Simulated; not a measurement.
## Cr (Im-3m, 2 atoms in the cell): heat capacity C_V against temperature, fitted and tested on a withheld row

System: Cr (Im-3m, 2 atoms in the cell), 2 Cr in the cell. Cell as run: a = 2.866, b = 2.866, c = 2.866 Å, angles 90.0, 90.0, 90.0°, 2 atoms. From the study “Lattice dynamics of Cr (Im-3m, 1 atom in the cell)”.

Method: DFT PBE, scalar-relativistic, plane waves, PAW. Settings shared by all rows: cutoff 420 eV, 16×16×16 k-mesh, 4×4×4 q-mesh, Gaussian occupations, smearing width 0.15 eV, collinear spin, starting moments -1.11 1.11 μB. The run is spin-polarised, with a total moment of 0.00 μB a cell (absolute 2.16). The program's warnings: eigensolver not converged. A phonon run warned that its eigensolver left some bands unconverged in a pass. These are harmonic frequencies at zero temperature: anharmonic shifts, linewidths and thermal expansion are left out.

Harmonic thermodynamic functions per atom, from the density of states. Interpolated from a 4×4×4 q mesh.

The table, with one value held back:

```tsv
temperature (K)	heat capacity C_V (J/mol-atom/K)
0	0.00
50	1.71
100	9.60
200	19.02
300	22.04
400	23.25
500	23.84
600	?
700	24.37
800	24.50
900	24.60
1000	24.66
```

Choose a law, fit it, and give the withheld heat capacity C_V (temperature = 600 K).

**Law.** At high temperature the harmonic heat capacity approaches 3R as C_V = 3R (1 − Θ²/20T² + b/T⁴), a parabola in 1/T², with Θ the second-moment Debye temperature. Only rows above 0.85 × 3R are used. In symbols, C_V = c0 + c1 w + c2 w², w = 10⁴/T², with heat capacity C_V in J/mol-atom/K.

**Fit.** Least squares on 7 rows gives c0 = 24.9416, c1 = -28.3353 and c2 = 20.006.

```tsv
temperature (K)	w	computed	fit	computed − fit
300	0.11111	22.04	22.040	0.000
400	0.0625	23.25	23.249	0.001
500	0.04	23.84	23.840	0.000
700	0.020408	24.37	24.372	-0.002
800	0.015625	24.50	24.504	-0.004
900	0.012346	24.60	24.595	0.005
1000	0.01	24.66	24.660	0.000
```

The intercept, 24.94, stands against 3R = 24.94 J/(mol K). From the linear term, Θ = √(−20 × 10⁴ c1 / c0) = 477 K.

**Prediction.** At temperature = 600 K, w = 0.027778, so the law predicts 24.170 J/mol-atom/K. The computed value is 24.17 J/mol-atom/K, within one unit of its last digit of the prediction. The row lies between fitted rows, so this is an interpolation. The miss is of the size of the rounding of the printed values.

Measured cost: 23 min on 4 threads of Arm Neoverse V1, shared host (DFPT phonons, PBE, spin-polarised, Cr, 2 atoms, k-mesh 16×16×16, cutoff 420 eV, q-mesh 4×4×4).

[Logs are printed without paths, hosts, clocks, repeated set-up lines and the standing remarks that a program may print on its own settings, such as how far it seeks lower states.]

[Hosts, paths, dates, database ids (printed as entryN), source tags and the programs' standing remarks are cut or masked in the printed files.]
